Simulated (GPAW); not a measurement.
# O K-edge XANES of SrFeO3 (Pm-3m), part 2 of 2

What does one-electron theory with a core hole give for the O K edge of SrFeO3 (Pm-3m)?

GPAW 26.7.0; X-ray absorption from dipole matrix elements to empty bands, plane-wave PAW LDA+U.

So far. Step 2 (Ground state of the crystal): The mesh shows no gap, so the system is treated as a metal and the core electron is put at the Fermi level (neutral cell).

### 4. Spectrum with XCH, O atom 5

The holes are 5.4 Å apart. In GPAW the data set carries the hole's charge, so charge=0 means a charged cell and charge=-1 a neutral one. The excited electron is kept in the cell, where it fills the lowest empty states and screens the hole. After the field has converged, empty bands are computed with the density fixed and the dipole matrix elements are summed.

The absorber has 2 Fe at 1.91 Å (linear, site symmetry 4/mmm).

xas.py reads:

```python
import numpy as np
from ase import Atoms
from ase.parallel import parprint, paropen
from gpaw import GPAW, PW, FermiDirac, Mixer, MixerDif, setup_paths
from gpaw.test import gen
setup_paths.insert(0, '.')
gen('O', name='fch1s', xcname='LDA', corehole=(1, 0, 1), write_xml=True)
from gpaw.mpi import world
world.barrier()

atoms = Atoms('Sr2Fe2O6',
    cell=[[3.82881379, 3.82881379, 0],
     [0, 3.82881379, 3.82881379],
     [3.82881379, 0, 3.82881379]],
    scaled_positions=[[0, 0, 0],
     [0.5, 0.5, 0.5],
     [0.25, 0.25, 0.25],
     [0.75, 0.75, 0.75],
     [0.5, 0, 0],
     [0, 0.5, 0.5],
     [0, 0, 0.5],
     [0.5, 0.5, 0],
     [0, 0.5, 0],
     [0.5, 0, 0.5]],
    magmoms=[0.0, 0.0, 4.0, -4.0, 0.0, 0.0, 0.0, 0.0, 0.0, 0.0],
    pbc=True)
atoms.calc = calc = GPAW(legacy_gpaw=True, mode=PW(500), xc='LDA', setups={'Fe': ':d,5.3', 4: 'fch1s'},
    kpts={'size': (5, 5, 5), 'gamma': True}, occupations=FermiDirac(0.1),
    charge=-1, mixer=MixerDif(0.05, 8, 50), maxiter=150,
    convergence={'density': 0.0001}, txt='scf.txt')
energy = atoms.get_potential_energy() + calc.get_reference_energy()
ef = calc.get_fermi_level()
out = dict(energy=energy, fermi=ef, forces=atoms.get_forces().tolist(), magmoms=atoms.get_magnetic_moments().tolist())
parprint(f'all-electron energy {energy:.4f} eV, Fermi level {ef:.4f} eV')
ev = np.array([[calc.get_eigenvalues(k, s) for k in range(len(calc.get_ibz_k_points()))] for s in range(calc.get_number_of_spins())])
out['homo'], out['lumo'], out['counts'] = ev[ev < ef].max(), ev[ev > ef].min(), sorted(set((ev < ef).sum((0, 2)).tolist()))
out['filled'] = (ev[:, 0] < ef).sum(1).tolist()

from ase.units import Ha
from gpaw.xas import dipole_matrix_elements
nb = int(calc.get_number_of_electrons() / 2) + 80
top, nb = nb, nb + 8 + nb // 12
nscf = calc.fixed_density(kpts={'size': (6, 6, 6), 'gamma': True}, nbands=nb,
    convergence={'bands': top, 'eigenstates': 1e-5}, maxiter=60, txt='nscf.txt')
cell = atoms.cell.array
ops = [cell.T @ U.T @ np.linalg.inv(cell.T) for U in nscf.wfs.kd.symmetry.op_scc]
E = np.arange(-6, 34, 0.1)
fwhm = np.interp(E, [4, 25], [0.9, 3.5])
Y, X, zero, highest = 0, 0, 1e9, 1e9
for spin in range(nscf.get_number_of_spins()):
    wfs = nscf.wfs
    A = dipole_matrix_elements(wfs.setups[4])
    eps = np.zeros((wfs.kd.nibzkpts, nb))
    d = np.zeros((3, A.shape[1], wfs.kd.nibzkpts, nb), complex)
    for kpt in wfs.kpt_u:
        if kpt.s == spin and 4 in kpt.P_ani:
            eps[kpt.k] = kpt.eps_n * Ha
            d[:, :, kpt.k] = (kpt.weight * wfs.nspins / 2) ** 0.5 * np.inner(A, kpt.P_ani[4])
    world.sum(eps)
    world.sum(d)
    T = np.einsum('amkn,bmkn->abkn', d, d.conj()).real
    T = sum(np.einsum('ai,ijkn,bj->abkn', R, T, R) for R in ops) / len(ops)
    empty = eps > ef
    zero, highest = min(zero, eps[empty].min()), min(highest, eps[:, top - 1].min())
    lines = [(eps, T, empty)] if spin == 0 else lines + [(eps, T, empty)]
for eps, T, empty in lines:
    f = np.einsum('aakn->akn', T).reshape(3, -1)
    x = eps.ravel() - zero
    w = np.interp(x, E, fwhm) / 2.35482
    g = np.exp(-0.5 * ((E[:, None] - x) / w) ** 2) / (w * (2 * np.pi) ** 0.5)
    Y = Y + (f * empty.ravel()) @ g.T
    X = X + (f * ~empty.ravel()) @ g.T
out.update(E=E.round(2).tolist(), xas=Y.tolist(), xes=X.tolist(), zero=zero, valid=highest - zero, nk=len(eps), nb=nb)
for i in range(0, len(E), 10):
    parprint(f'{E[i]:7.2f}', *(f'{v:10.3e}' for v in Y[:, i]))
import json
with paropen('out.json', 'w') as f:
    json.dump(out, f)
```

Command:

```bash
$ OMP_NUM_THREADS=1 mpirun -n 2 gpaw python xas.py
```

Numbers of over 12 decimals in the logs are rounded to 6 here.

Log:

```text
Input parameters:
  charge: -1
  convergence: {density: 0.0001}
  kpts: {gamma: True,
         size: (5, 5, 5)}
  maxiter: 150
  mixer: {backend: pulay,
          beta: 0.05,
          method: difference,
          nmaxold: 8,
          weight: 50}
  mode: {ecut: 500.0,
         name: pw}
  occupations: {fixmagmom: False,
                name: fermi-dirac,
                width: 0.1}
  setups: {4: fch1s,
           Fe: :d,5.3}

Initialize ...

[... PAW data sets ...]

Reference energy: -253526.130553  # eV

Spin-polarized calculation.
Initial magnetic moment: 0.000000

[... convergence settings ...]
Symmetries present (total): 4
  [... symmetry matrices ...]

125 k-points: 5 x 5 x 5 Monkhorst-Pack grid
27 k-points in the irreducible part of the Brillouin zone
       k-points in crystal coordinates                weights
   0:     0.00000000    0.00000000    0.00000000          1/125
   1:     0.00000000    0.20000000   -0.20000000          2/125
   2:     0.00000000    0.20000000    0.00000000          4/125
   3:     0.00000000    0.20000000    0.20000000          2/125
   4:     0.00000000    0.40000000   -0.40000000          2/125
   5:     0.00000000    0.40000000   -0.20000000          4/125
   6:     0.00000000    0.40000000    0.00000000          4/125
   7:     0.00000000    0.40000000    0.20000000          4/125
   8:     0.00000000    0.40000000    0.40000000          2/125
   9:     0.20000000   -0.40000000   -0.40000000          2/125
          ...
  26:     0.40000000    0.40000000    0.40000000          4/125

Wave functions: Plane wave expansion
  Cutoff energy: 500.000 eV
  Number of coefficients (min, max): 2741, 2869
  Pulay-stress correction: 0.000000 eV/Ang^3 (de/decut=0.000000)
  Using FFTW library
  Wavefunction extrapolation:
    Improved wavefunction reuse through dual PAW basis

Occupation numbers: Fermi-Dirac:
  width: 0.1000  # eV

Eigensolver
   Davidson(niter=2)

Densities:
  Coarse grid: 28*28*28 grid
  Fine grid: 56*56*56 grid
  Total Charge: 0.000000

Density mixing:
  Method: difference
  Backend: pulay
  Linear mixing parameter: 0.05
  old densities: 8
  Width of damping distribution: 1.1
  Damping of long wavelength oscillations: 50

[... Hamiltonian set-up ...]
Number of atoms: 10
Number of atomic orbitals: 52
Number of bands in calculation: 48
Number of valence electrons: 73
Bands to converge: occupied

... initialized

Initializing position-dependent things.

Density initialized from atomic densities
Creating initial wave functions:
  48 bands from LCAO basis set

                         Fe

                   Sr
             O

              O
        O    Fe   O
            O
             O
       Sr

Atomic positions and initial magnetic moments

Positions:
   0 Sr     0.000000    0.000000    0.000000    ( 0.0000,  0.0000,  0.0000)
   1 Sr     3.828814    3.828814    3.828814    ( 0.0000,  0.0000,  0.0000)
   2 Fe     1.914407    1.914407    1.914407    ( 0.0000,  0.0000,  4.0000)
   3 Fe     5.743221    5.743221    5.743221    ( 0.0000,  0.0000, -4.0000)
   4 O      1.914407    1.914407    0.000000    ( 0.0000,  0.0000,  0.0000)
   5 O      1.914407    1.914407    3.828814    ( 0.0000,  0.0000,  0.0000)
   6 O      1.914407    0.000000    1.914407    ( 0.0000,  0.0000,  0.0000)
   7 O      1.914407    3.828814    1.914407    ( 0.0000,  0.0000,  0.0000)
   8 O      0.000000    1.914407    1.914407    ( 0.0000,  0.0000,  0.0000)
   9 O      3.828814    1.914407    1.914407    ( 0.0000,  0.0000,  0.0000)

Unit cell:
           periodic     x           y           z      points  spacing
  1. axis:    yes    3.828814    3.828814    0.000000    28     0.1579
  2. axis:    yes    0.000000    3.828814    3.828814    28     0.1579
  3. axis:    yes    3.828814    0.000000    3.828814    28     0.1579

  Lengths:   5.414760   5.414760   5.414760
[...]
iter:  18  -100.810885c  -3.88  -3.21    -0.0191
[...]
iter:  26  -100.810402c  -3.66  -3.38    -0.0185
iter:  27  -100.810157c  -4.95  -3.64    -0.0177
iter:  28  -100.810153c  -5.71  -3.88    -0.0138
iter:  29  -100.810087c  -5.93  -4.09c   -0.0135
iter:  30  -100.810119c  -5.91  -4.06c   -0.0152
iter:  31  -100.810161c  -5.77  -4.23c   -0.0165
iter:  32  -100.810167c  -6.10  -4.30c   -0.0170
iter:  33  -100.810138c  -5.97  -4.51c   -0.0171
iter:  34  -100.810143c  -6.82  -4.61c   -0.0172
iter:  35  -100.810145c  -7.89c -4.98c   -0.0173

Converged after 35 iterations.

Dipole moment: (-0.005278, -0.005278, -0.008692) |e|*Ang

Total magnetic moment: (0.000000, 0.000000, -0.017346)
Local magnetic moments:
   0 Sr ( 0.000000,  0.000000,  0.002449)
   1 Sr ( 0.000000,  0.000000,  0.002450)
   2 Fe ( 0.000000,  0.000000,  4.002266)
   3 Fe ( 0.000000,  0.000000, -3.989752)
   4 O  ( 0.000000,  0.000000, -0.155393)
   5 O  ( 0.000000,  0.000000, -0.002724)
   6 O  ( 0.000000,  0.000000,  0.002793)
   7 O  ( 0.000000,  0.000000,  0.002793)
   8 O  ( 0.000000,  0.000000,  0.002793)
   9 O  ( 0.000000,  0.000000,  0.002793)

Energy contributions relative to reference atoms: (reference = -253526.130553)

Kinetic:       +103.404617
Potential:      -93.530940
External:        +0.000000
XC:            -110.332337
Entropy (-ST):   -0.130277
Local:           -0.286346
SIC:             +0.000000
--------------------------
Free energy:   -100.875284
Extrapolated:  -100.810145

Spin contamination: 4.728649 electrons
Showing only first 2 kpts
                      Up                     Down
 Kpt  Band  Eigenvalues  Occupancy  Eigenvalues  Occupancy
  0    34      6.56093    0.59037      6.55187    0.61208
  0    35      6.56094    0.59034      6.55189    0.61205
  0    36      6.67961    0.30549      6.68547    0.29321
  0    37      9.65871    0.00000      9.63030    0.00000

  1    34      6.01816    0.99696      6.01220    0.99714
  1    35      6.08828    0.99389      6.06995    0.99491
  1    36      6.98557    0.02021      6.99248    0.01889
  1    37      9.70192    0.00000      9.64918    0.00000

Fermi level: 6.59748

No gap
No difference between direct/indirect transitions

Forces in eV/Ang:
  0 Sr    0.00000    0.00000   -0.00471
  1 Sr   -0.00000   -0.00000   -0.00471
  2 Fe   -0.00000   -0.00000    2.80228
  3 Fe   -0.00000   -0.00000   -2.48425
  4 O     0.00000    0.00000   -0.17210
  5 O     0.00000    0.00000   -0.08234
  6 O    -0.00000    0.00765   -0.01380
  7 O     0.00000   -0.00765   -0.01380
  8 O     0.00765   -0.00000   -0.01380
  9 O    -0.00765    0.00000   -0.01380
Scalar-relativistic atomic LDA calculation for O (Oxygen, Z=8)
Core hole in 1s state (1s occupation: 1.0)
300 radial gridpoints.
|------------------------------------------------|
|------------------------------------------------|
[... the atom generator's iteration count ...]

Energy contributions:
-------------------------
Kinetic:      +54.046737
XC:            -5.876031
Potential:   -102.458324
-------------------------
Total:        -54.287618

state      eigenvalue         ekin         rmax
-----------------------------------------------
1s^1.0 :   -21.731873    30.611423        0.127
2s^2.0 :    -1.594915     4.066245        0.801
2p^4.0 :    -1.067100     3.825706        0.682
-----------------------------------------------
(units: Bohr and Hartree)

Generating PAW setup
Kinetic energy of the core from tauc = 30.636371
Cutoffs:
rc(s)=1.300
rc(p)=1.130
rc(d)=1.170
rc(vbar)=1.300
rc(comp)=1.260
rc(nct)=1.300

Kinetic energy of the core states: 30.611423
Charge: 1.0
Core electrons: 1.0
Valence electrons: 6.0
Pseudo-core charge: 0.000198
Shape function alpha=6.299
Pseudo-electron charge 5.280306
state    eigenvalue         norm
--------------------------------
2s(2) :    -1.594915     1.065643
*s    :    -0.594915
2p(4) :    -1.067100     0.787205
*p    :    -0.067100
*d    :     0.000000
--------------------------------

Diagonalizing with gridspacing h=0.050

state   all-electron     PAW
-------------------------------
2s:      -1.594915    -1.596334
2p:      -1.067100    -1.073375
*d:                   -0.060686
*f:                   -0.013559
-------------------------------
all-electron energy -253626.9407 eV, Fermi level 6.5975 eV
  -6.00  1.787e-60  1.787e-60  9.665e-60
  -5.00  4.371e-44  4.371e-44  2.420e-43
  -4.00  1.193e-30  1.193e-30  6.803e-30
  -3.00  3.727e-20  3.727e-20  2.184e-19
  -2.00  1.378e-12  1.378e-12  8.108e-12
  -1.00  6.300e-08  6.300e-08  3.486e-07
  -0.00  4.002e-06  4.002e-06  1.720e-05
[...]
31.00  8.275e-05  8.275e-05  7.538e-05
  32.00  9.088e-05  9.088e-05  7.699e-05
  33.00  1.051e-04  1.051e-04  8.141e-05
```

Elapsed: 17 min, on 2 MPI ranks of Arm Neoverse N1, shared host; peak memory 0.75 GiB.

The O K spectrum, O atom 5, excited-electron core hole (neutral cell) (energy from the lowest empty level; intensity scaled to a mean of 1 over the first 20 eV):

| E (eV) | intensity |
| --- | --- |
| -2.0 | 0.00 |
| -1.0 | 0.00 |
| 0.0 | 0.07 |
| 1.0 | 0.01 |
| 2.0 | 0.01 |
| 3.0 | 0.70 |
| 4.0 | 0.70 |
| 5.0 | 0.79 |
| 6.0 | 0.44 |
| 7.0 | 1.38 |
| 8.0 | 1.97 |
| 9.0 | 1.17 |
| 10.0 | 0.59 |
| 11.0 | 0.94 |
| 12.0 | 1.49 |
| 13.0 | 1.81 |
| 14.0 | 2.25 |
| 15.0 | 2.10 |
| 16.0 | 1.40 |
| 17.0 | 0.80 |
| 18.0 | 0.51 |
| 19.0 | 0.52 |
| 20.0 | 0.66 |
| 21.0 | 0.82 |
| 22.0 | 0.93 |
| 23.0 | 0.89 |
| 24.0 | 0.72 |
| 25.0 | 0.57 |
| 26.0 | 0.49 |
| 27.0 | 0.47 |
| 28.0 | 0.49 |
| 29.0 | 0.57 |
| 30.0 | 0.64 |
| 31.0 | 0.69 |
| 32.0 | 0.74 |

Main maxima below 24 eV (height): 3.2 eV (0.82), 4.6 eV (1.13), 8.0 eV (1.97), 14.3 eV (2.31) and 22.3 eV (0.94). A K edge sees empty p states; the first features are O p mixed into the empty d states of the Fe neighbours, and the broad ones above probably into the cations' higher empty bands.

The total-energy difference is 522.39 eV. The functional leaves an error in such absolute values: in the free atom LDA prices this hole 4.1 eV below PBE (computed apart), and PBE is itself good to a few eV.

### 5. Summary of results

```yaml
absorber_and_edge: O K, atom 5 of the ground-state input (counted from 1)
surroundings: 2 Fe at 1.91 Å (linear, site symmetry 4/mmm)
highest_intensity_below_16_ev: 14.3 eV above the zero, height 2.31
photon_energy_of_the_zero_spin_polarised_hole_raw: 522.4 eV (LDA puts this hole about 4 eV below PBE, itself good to a few eV)
```

What this shows: The O K edge of atom 5, with 2 Fe at 1.91 Å (linear, site symmetry 4/mmm), has its highest intensity of the first 16 eV at 14.3 eV above the zero, near 537 eV in photon energy (LDA puts this hole about 4 eV below PBE, itself good to a few eV), 2.3 times the mean level of the first 20 eV (Gaussian full width 0.9 eV up to 4 eV, rising linearly to 3.5 eV at 25 eV). 1 further run of this session is left out of this account as redundant. The hole lies in one spin channel, while the script sums the empty states of both and takes the lower zero; where the two channels are split, this blurs and shifts the curve. The unit cell's mesh shows no gap over 0.35 eV. That is right for a metallic compound; for a small-gap or correlated insulator it would be the fault of the functional or of the assumed magnetic order, and the hole would be screened too well. The spins start antiferromagnetically in a simple order, which needn't be the measured one; gap and edge can depend on it. The holes are only 5.4 Å apart, so the shape is probably not converged with cell size; no larger cell was run here. The mesh is coarse (0.24 Å⁻¹ between points), so small maxima may be mesh ripples. The structure is a computed Materials Project entry and may be a hypothetical form.

[Banner, clock and machine lines of the logs are left out without a mark of their own.]

[Logs are printed without paths, hosts, clocks, repeated set-up lines and the standing remarks that a program may print on its own settings, such as how far it seeks lower states.]

[Hosts, paths, dates, database ids (printed as entryN), source tags and the programs' standing remarks are cut or masked in the printed files.]

[Lists of maxima count a maximum above −3 eV only where it reaches 4 % of the highest in the window and stands out from its surroundings by 2 % of it (1.5 % where it reaches 55 %); shoulders and weaker maxima are passed over, and of the rest the first, up to two pre-edge ones and the few strongest are named.]
